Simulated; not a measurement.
# Optical spectrum of SrSn2N2 (model structure), level by level, part 2 of 2

Aim: to see which settings the spectrum of SrSn2N2 (model structure) depends on, and what each costs. The structure is a model built here, which may or may not match a known phase. The cell given below was relaxed beforehand with the program.

DFT, PBE, plane-wave PAW, default files, scalar-relativistic, independent-particle optical response without local fields.

So far. Step 3 (Spin-orbit coupling): The static polarisability hardly moves (7.362 to 7.376 Å), the least direct gap stays at 1.78 eV, the onset stays at 1.78 eV and the strongest peak stays at 4.16 eV, at 8.6 times the base run's time. Step 4 (Functional PBEsol): The static polarisability goes from 7.36 to 7.53 Å, the least direct gap goes from 1.78 to 1.74 eV, the onset goes from 1.78 to 1.74 eV and the strongest peak goes from 4.16 to 4.13 eV, in 77 % of the base run's time.

## (5) One more variant

In this try the input is made faulty on purpose, to show what that does.

This step: DFT, PBE, plane-wave PAW, default files, scalar-relativistic, independent-particle optical response without local fields.

Input file input.yaml:

```yaml
crystal:
  lattice:
    - [3.4720378705, 5.7e-09, 0.0]
    - [-1.7360189402, 3.0068729959, 0.0]
    - [0.0, 0.0, 35.1820569566]
  atoms:
    - { symbol: Sn, position: [0.0, 0.0, 0.2269654796] }
    - { symbol: Sn, position: [0.3333333333, 0.6666666667, 0.3928777685] }
    - { symbol: Sr, position: [0.6666666667, 0.3333333333, 0.3099216241] }
    - { symbol: "N", position: [0.0, 0.0, 0.357791] }
    - { symbol: "N", position: [0.3333333333, 0.6666666667, 0.2620522481] }
  periodic: [true, true, false]
kpoints:
  mp_grid: { grid: [9, 9, 1] }
scf:
  occupations: { method: fixed }
  max_iter: 60
hamiltonian:
  xc: pbe
  pseudopotentials: { kind: paw }
output:
  optics:
    e_range: [0, 15]
    de: 0.05
    sigma: 0.15
    nscf_kmesh: { grid: [12, 12, 1] }
    bands: { spectra_wanted_up_to: 15 }
    scissors: -8.0
```

On the command line:

```
dft run input.yaml --threads 4 --pin off --max-ram 8192MiB --backend cpu --events-out ev --progress --plain --runs-dir out
```

Numbers of over 12 decimals in the logs are rounded to 6 here.

The program printed:

```text
Engine: dft, x86_64-unknown-linux-gnu
Pseudopotentials: kind: paw
Pseudopotential: Sn, paw, valence charge 14, recommended cutoff 420 eV (normal), Sn.paw
Pseudopotential: Sr, paw, valence charge 10, recommended cutoff 420 eV (normal), Sr.paw
Pseudopotential: N, paw, valence charge 5, recommended cutoff 420 eV (normal), N.paw
Functional definition: PBE
  parameter kappa = 0.804
  parameter beta = 0.066725
  exchange = pbe_x(kappa = kappa, mu = beta*pi^2/3)
  correlation = pbe_c(beta = beta)
Crystal: 5 atoms, lattice volume = 367.300 Å³
Basis set: ecut = 420 eV, 7143 PW (Γ)
Bands: 29, of which v1, the nominal top of the filled ones, is band 24 counted from 1 (23 counted from 0)
Symmetry: 12 space group operations
Space group: P-3m1 (ITA 164), of the structure as read, at distance tolerance 7.2e-5 Å
k-points: 12 of 81
Non-local potential: Sn, projectors of the file, l = 0: 2, l = 1: 2, l = 2: 2, l = 3: 2
Non-local potential: Sr, projectors of the file, l = 0: 3, l = 1: 2, l = 2: 2
Non-local potential: N, projectors of the file, l = 0: 2, l = 1: 2, l = 2: 1
PAW form: soft (Blöchl's): semilocal exchange-correlation on the pseudo side does not see the compensation charge
PAW one-centre angular grid: Sn, 590 points (default); XC on 64 Gauss nodes
PAW one-centre angular grid: Sr, 110 points (default); XC on 64 Gauss nodes
PAW one-centre angular grid: N, 110 points (default); XC on 64 Gauss nodes
Initial density: superposition of atomic densities (neutral atoms: chi_scale 0, normalization atom), corrected by the library's trained network
Initial wavefunctions: pseudopotential atomic-orbital guess
Functional: x = pbe(κ = 0.804, μ = 0.219515), c = pbe(β = 0.066725)
SCF iter   1: F=—  HF=-16361.526892 eV  |F-HF|=—  |Δ(HF+E_count)|=         —  Δρ=1.72e-3  dr2=6.70e-2  ethr=1.77e-3  ⟨swp⟩=9.2  Hψ=2110  notcnv=0  defer=36
preconditioner: auto → Resta (q_TF=auto, 1.944 Å⁻¹)  ε∞=1.6  [insulator: Δε(μ)=1.898 eV  Ē_g=16.788 eV  n_scr=20 (ndim 8)  ℏωp=13.1 eV  f_vac=0.710  ε∞_Penn≈1.6  vacuum switching on, ρ_ref=2.0e-2 e/Å³]
SCF iter   2: F=—  HF=-16361.524512 eV  |F-HF|=—  |Δ(HF+E_count)|=   2.38e-3  Δρ=1.70e-3  dr2=6.19e-2  ethr=1.40e-4  ⟨swp⟩=5.5  Hψ=847  notcnv=0  defer=36
SCF iter   3: F=—  HF=-16361.516550 eV  |F-HF|=—  |Δ(HF+E_count)|=   7.96e-3  Δρ=8.01e-4  dr2=3.54e-3  ethr=1.29e-4  ⟨swp⟩=3.8  Hψ=460  notcnv=0  defer=36
SCF iter   4: F=—  HF=-16361.516437 eV  |F-HF|=—  |Δ(HF+E_count)|=   1.13e-4  Δρ=3.52e-4  dr2=3.04e-4  ethr=7.37e-6  ⟨swp⟩=3.8  Hψ=712  notcnv=0  defer=36
SCF iter   5: F=—  HF=-16361.516632 eV  |F-HF|=—  |Δ(HF+E_count)|=   1.95e-4  Δρ=9.40e-5  dr2=2.17e-5  ethr=6.34e-7  ⟨swp⟩=3.6  Hψ=772  notcnv=0  defer=36
[...]
SCF iter   9: F=—  HF=-16361.516709 eV  |F-HF|=—  |Δ(HF+E_count)|=   7.11e-9  Δρ=3.32e-7  dr2=3.57e-10  ethr=9.65e-12  ⟨swp⟩=3.3  Hψ=800  notcnv=0  defer=36
SCF iter  10: F=-16361.516709 eV  HF=-16361.516709 eV  |F-HF|=8.55e-11  |Δ(HF+E_count)|=  1.20e-10  Δρ=4.76e-8  dr2=6.90e-12  ethr=1.00e-12  ⟨swp⟩=20.5  Hψ=3204  notcnv=0
SCF 1 converged in 10 iterations: F = -16361.516709 eV  dr2 = 6.90e-12
[...]
NSCF: frozen V_eff on 19 k-points
WARN: output.optics: the band pass at 165 bands failed: optics analysis refused: output.optics.scissors = -8 eV cannot be applied: the least direct gap is 1.782515 eV, at k = (0.000000, -0.500000, 0.000000) in fractional coordinates (k-point 6, solve channel 0, both counted from 0), and the shift would move that transition to zero photon energy or below. Give a shift above -1.782515 eV, or none. The run goes on with spectra that are summed over 29 bands without it; where that sum gives spectra that were to be completed, the notice optics_band_completion says what they give
NSCF: frozen V_eff on 19 k-points
WARN: output.optics: not made: optics analysis refused: output.optics.scissors = -8 eV cannot be applied: the least direct gap is 1.782515 eV, at k = (0.000000, -0.500000, 0.000000) in fractional coordinates (k-point 6, solve channel 0, both counted from 0), and the shift would move that transition to zero photon energy or below. Give a shift above -1.782515 eV, or none. The run goes on to what it still can, and will not end as completed
SCF converged after 10 iterations
Free energy (F): -16361.516709 eV
Harris-Foulkes:  -16361.516709 eV  (|F-HF|=8.55e-11)
Internal energy: -16361.516709 eV  (E = F + TS)
E sigma→0 (E₀):  -16361.516709 eV
Fermi energy:    -5.489504 eV
--- Per-component energies (eV) ---
  E_band       = -922.286022
  E_kinetic    = 875.745472
  E_local      = -122940.659990  (includes V_loc(G=0)·N_el)
  E_nonlocal   = 228.960612
  E_hartree    = 61103.249973
  E_xc         = -1059.645528
  E_vxc        = -507.914483  (∫ρ·V_xc dr)
  E_paw        = -11218.779256  (= ΣΔE_a)
  E_vpaw       = -784.917993  (= ΣTr[D̂ρ^β])
  E_aug_tail   = 0.000178  (compensation charges beyond the density's cutoff)
  E_ewald      = 56649.611831
  E_smearing   = -0.000000  (= −TS)
  E_closure    = -0.000000  (closes the sum)
  Σ components = -16361.516709   (vs F -16361.516709, Δ=0.00e0)
--- Band table (eV; the first three rows and the last of 12) ---
  k-point 0: bands = [... 20 lower, -6.5557, -6.1043, -6.1043, -5.4895, -3.5922, -3.0150, -1.3451 (-1.3450°), -0.3027, ... 1 higher]
  k-point 1: bands = [... 20 lower, -6.6279, -6.2782, -6.2418, -5.5287, -2.9565, -2.6930, -1.2350 (-1.2350°), -0.4183, ... 1 higher]
  k-point 2: bands = [... 20 lower, -6.8551, -6.5221, -6.0455, -5.6681, -2.3501, -1.9355, -1.3458, -0.9654, ... 1 higher]
  k-point 11: bands = [... 20 lower, -7.6294, -7.6294, -5.6348, -5.6348, -2.8910, -2.6513, -1.5757, -1.5757, ... 1 higher]
  ° read free of the cell's end (the report's vacuum.weakly_bound_levels)
Error: optics analysis refused: output.optics.scissors = -8 eV cannot be applied: the least direct gap is 1.782515 eV, at k = (0.000000, -0.500000, 0.000000) in fractional coordinates (k-point 6, solve channel 0, both counted from 0), and the shift would move that transition to zero photon energy or below. Give a shift above -1.782515 eV, or none
```

Wall time 14 s (4 threads of Intel Xeon 6975P-C (Granite Rapids), shared host); peak memory 1.4 GiB.

The column dr2 measures how far the density is from self-consistency, as an energy; F and HF (Harris–Foulkes) agree once it is small.

The run ended with an error after its SCF cycle had converged; no result of it is taken.

The program's message: “Error: optics analysis refused: output.optics.scissors = -8 eV cannot be applied: the least direct gap is 1.782515 eV, at k = (0.000000, -0.500000, 0.000000) in fractional coordinates (k-point 6, solv …”

The fault put into the input: a negative scissors shift larger than the direct gap (output.optics.scissors = -8.0).

The base run's input doesn't have this fault.

## (6) Coarser mesh, 7×7×1

A change of the response mesh tests the sum over the zone.

Edit input.yaml of step 5 so:

```diff
@@ -16,3 +16,2 @@
   occupations: { method: fixed }
-  max_iter: 60
 hamiltonian:
@@ -25,4 +24,3 @@
     sigma: 0.15
-    nscf_kmesh: { grid: [12, 12, 1] }
+    nscf_kmesh: { grid: [7, 7, 1] }
     bands: { spectra_wanted_up_to: 15 }
-    scissors: -8.0
```

The program printed:

```text
[...]
Crystal: 5 atoms, lattice volume = 367.300 Å³
Basis set: ecut = 420 eV, 7143 PW (Γ)
Bands: 29, of which v1, the nominal top of the filled ones, is band 24 counted from 1 (23 counted from 0)
[...]
k-points: 12 of 81
[...]
SCF 1 converged in 10 iterations: F = -16361.516709 eV  dr2 = 6.90e-12
[...]
SCF converged after 10 iterations
Free energy (F): -16361.516709 eV
[...]
Fermi energy:    -5.489504 eV
[...]
(head of the table of spectra)
# eps_inf(xx yy zz) = 3.629138 3.629138 2.594062
# eps_inf_bands = all
# eps_inf_summed_bands(xx yy zz) = 3.597588 3.597588 2.562437
# eps_inf_completed(xx yy zz) = 3.629138 3.629138 2.594062
# k_sum = mesh_cells
# eps2_relative_error = 0.0012
# eps_inf_relative_error = 0.0041
# f_sum_n_eff(xx yy zz) = 28.375098 28.375098 28.305737 of n_electrons = 48.000000
# f_sum_n_eff_momentum_only(xx yy zz) = 25.609550 25.609550 25.531161
# n_bands = 96
# n_bands_set_by = photon_energy
# valid_up_to_ev = 22.574944
# evaluated_top_ev = 58.900000
# all_electron_strengths = true
# band_completion = completed
# lanczos_steps = 6
# wanted_up_to_ev = 15.000000
# change_inside_cells = 0.0005 (estimated)
```

Elapsed: 14 s, on 4 threads; peak memory 1.2 GiB; 49 s of CPU time.

This step gave:

| Quantity | Value |
| --- | --- |
| static polarisability along x | 7.361 Å |
| onset (0.5 % absorbance, or the direct gap if higher) | 1.897 eV |
| strongest absorbance peak | 4.164 eV |
| peak absorbance | 26.73 % |
| least direct gap on the mesh | 1.897 eV |
| spectra valid up to | 22.57 eV |
| program's estimate of the k-sum error in Im epsilon | 0.12 % |
| electrons in the f-sum | 28.38 |

The absorbance of the free sheet has structure finer than the step of the table below, so its rows give means over 0.5 eV, whole bins alone (the curve runs from 0 to 15 eV). Peaks (eV: height): base run 2.80: 24.5, 4.15: 26.7, 4.95: 23.2, 7.05: 17.5; coarser mesh, 7×7×1 2.80: 24.5, 4.15: 26.7, 4.95: 23.2, 7.05: 17.6.

The runs together. Table of absorbance of the free sheet by photon energy; means over each step:

```
photon energy (eV)  base run (%)  coarser mesh, 7×7×1 (%)
               1.0             0                        0
               1.5         0.135                    0.134
               2.0          2.34                     2.34
               2.5          10.6                     10.6
               3.0          18.3                     18.3
               3.5          15.3                     15.3
               4.0          22.3                     22.3
               4.5          21.4                     21.4
               5.0          21.8                     21.8
               5.5          14.8                     14.8
               6.0          12.8                     12.8
               6.5          16.2                     16.2
               7.0          16.3                     16.3
               7.5          11.5                     11.5
               8.0          8.75                     8.75
               8.5          9.87                     9.87
               9.0          8.98                     8.97
               9.5          8.14                     8.14
              10.0          5.23                     5.23
              10.5          4.82                     4.82
              11.0          5.10                     5.10
              11.5          4.99                     4.99
              12.0          5.29                     5.29
              12.5          4.50                     4.49
              13.0          3.85                     3.85
              13.5          3.96                     3.96
              14.0          4.41                     4.40
              14.5          5.00                     5.00
```

The static polarisability stays at 7.36 Å, the least direct gap goes from 1.78 to 1.90 eV, the onset goes from 1.78 to 1.90 eV and the strongest peak stays at 4.16 eV, in 47 % of the base run's time.

## (7) Line width, 0.3 eV

Only the lines' width or shape changes, not the transitions.

Edit input.yaml of step 6 so:

```diff
@@ -23,4 +23,4 @@
     de: 0.05
-    sigma: 0.15
-    nscf_kmesh: { grid: [7, 7, 1] }
+    sigma: 0.3
+    nscf_kmesh: { grid: [12, 12, 1] }
     bands: { spectra_wanted_up_to: 15 }
```

The program printed:

```text
[...]
Crystal: 5 atoms, lattice volume = 367.300 Å³
Basis set: ecut = 420 eV, 7143 PW (Γ)
Bands: 29, of which v1, the nominal top of the filled ones, is band 24 counted from 1 (23 counted from 0)
[...]
k-points: 12 of 81
[...]
SCF 1 converged in 10 iterations: F = -16361.516709 eV  dr2 = 6.90e-12
[...]
SCF converged after 10 iterations
Free energy (F): -16361.516709 eV
[...]
Fermi energy:    -5.489504 eV
[...]
(head of the table of spectra)
# eps_inf(xx yy zz) = 3.636923 3.636923 2.596696
# eps_inf_bands = all
# eps_inf_summed_bands(xx yy zz) = 3.606442 3.606442 2.566042
# eps_inf_completed(xx yy zz) = 3.636923 3.636923 2.596696
# k_sum = mesh_cells
# eps2_relative_error = 0.0007
# eps_inf_relative_error = 0.0040
# f_sum_n_eff(xx yy zz) = 28.733208 28.733208 28.649558 of n_electrons = 48.000000
# f_sum_n_eff_momentum_only(xx yy zz) = 25.761867 25.761867 25.672905
# n_bands = 99
# n_bands_set_by = photon_energy
# valid_up_to_ev = 22.523286
# evaluated_top_ev = 59.900000
# all_electron_strengths = true
# band_completion = completed
# lanczos_steps = 6
# wanted_up_to_ev = 15.000000
# change_inside_cells = 0.0003 (estimated)
```

Wall time 23 s (4 threads); peak memory 1.4 GiB; 84 s of CPU time.

This step gave:

- static polarisability along x: 7.383 Å
- onset (0.5 % absorbance, or the direct gap if higher): 1.783 eV
- strongest absorbance peak: 4.207 eV
- peak absorbance: 24.02 %
- least direct gap on the mesh: 1.783 eV
- bands summed: 99
- spectra valid up to: 22.52 eV
- program's estimate of the k-sum error in Im epsilon: 0.07 %
- electrons in the f-sum: 28.73

The absorbance of the free sheet has structure finer than the step of the table below, so its rows give means over 0.5 eV, whole bins alone (the curve runs from 0 to 15 eV). Peaks (eV: height): base run 2.80: 24.5, 4.15: 26.7, 4.95: 23.2, 7.05: 17.5; line width, 0.3 eV 2.85: 19.5, 4.20: 24.0, 6.95: 16.2.

The runs together. Table of absorbance of the free sheet by photon energy; means over each step:

```
photon energy (eV)  base run (%)  line width, 0.3 eV (%)
               1.0             0                 0.00142
               1.5         0.135                   0.299
               2.0          2.34                    2.49
               2.5          10.6                    11.2
               3.0          18.3                    17.8
               3.5          15.3                    15.7
               4.0          22.3                    21.7
               4.5          21.4                    22.2
               5.0          21.8                    21.1
               5.5          14.8                    15.5
               6.0          12.8                    13.4
               6.5          16.2                    15.8
               7.0          16.3                    15.8
               7.5          11.5                    11.9
               8.0          8.75                    9.17
               8.5          9.87                    9.60
               9.0          8.98                    9.07
               9.5          8.14                    7.94
              10.0          5.23                    5.47
              10.5          4.82                    4.87
              11.0          5.10                    5.03
              11.5          4.99                    5.06
              12.0          5.29                    5.19
              12.5          4.50                    4.51
              13.0          3.85                    3.91
              13.5          3.96                    3.99
              14.0          4.41                    4.40
              14.5          5.00                    5.03
```

The static polarisability goes from 7.36 to 7.38 Å, the least direct gap stays at 1.78 eV, the onset stays at 1.78 eV and the strongest peak goes from 4.16 to 4.21 eV, in 79 % of the base run's time.

## (8) The ladder

Missteps, static runs and runs along another axis are left out of this table.

Times are for 4 threads of Intel Xeon 6975P-C (Granite Rapids), shared host. The series side by side:

```
no.                  run  onset (0.5 % absorbance, or the direct gap if higher) (eV)  static polarisability along x (Å)  strongest absorbance peak (eV)     time  memory (GiB)
  1             spectrum                                                       1.783                              7.362                           4.164     29 s           1.5
  2  spin-orbit coupling                                                       1.775                              7.376                           4.161  4.2 min           3.5
  3    functional PBEsol                                                       1.745                              7.531                           4.130     22 s           1.4
  4  coarser mesh, 7×7×1                                                       1.897                              7.361                           4.164     14 s           1.2
  5   line width, 0.3 eV                                                       1.783                              7.383                           4.207     23 s           1.4
```

## (9) Summary of results

| Quantity | Value |
| --- | --- |
| static polarisability along x | 7.36 Å |
| onset (0.5 % absorbance, or the direct gap if higher) | 1.78 eV |
| strongest absorbance peak | 4.16 eV |
| peak absorbance | 26.7 % |

The static polarisability, missteps apart, moves most in “functional PBEsol” (+2 %). It changes by under 1 % in “line width, 0.3 eV”, “spin-orbit coupling” and “coarser mesh, 7×7×1”. Lines 0.15 eV wide carry a tail of absorption under the direct gap, past the threshold already at 1.70 eV. Across the runs of step 8 the onset (0.5 % absorbance, or the direct gap if higher) runs from 1.74 eV (functional PBEsol) to 1.90 eV (coarser mesh, 7×7×1), while the wall time spans a factor of 18. Excitons and phonon-assisted transitions are missing, and so are local fields; PBE gaps are as a rule too small, which pulls the onset down and the polarisability up. In the base run ε includes the program's bounded estimate of what the bands above those summed add. Spin-orbit coupling is left out of the base run although heavy atoms are present. In the base run the cell is 35.2 Å high, and the in-plane polarisability is (ε − 1) times that height over 4π; a run in another cell uses its own height.

[Logs are printed without paths, hosts, clocks, repeated set-up lines and the standing remarks that a program may print on its own settings, such as how far it seeks lower states.]

[Hosts, paths, dates, database ids (printed as entryN), source tags and the programs' standing remarks are cut or masked in the printed files.]
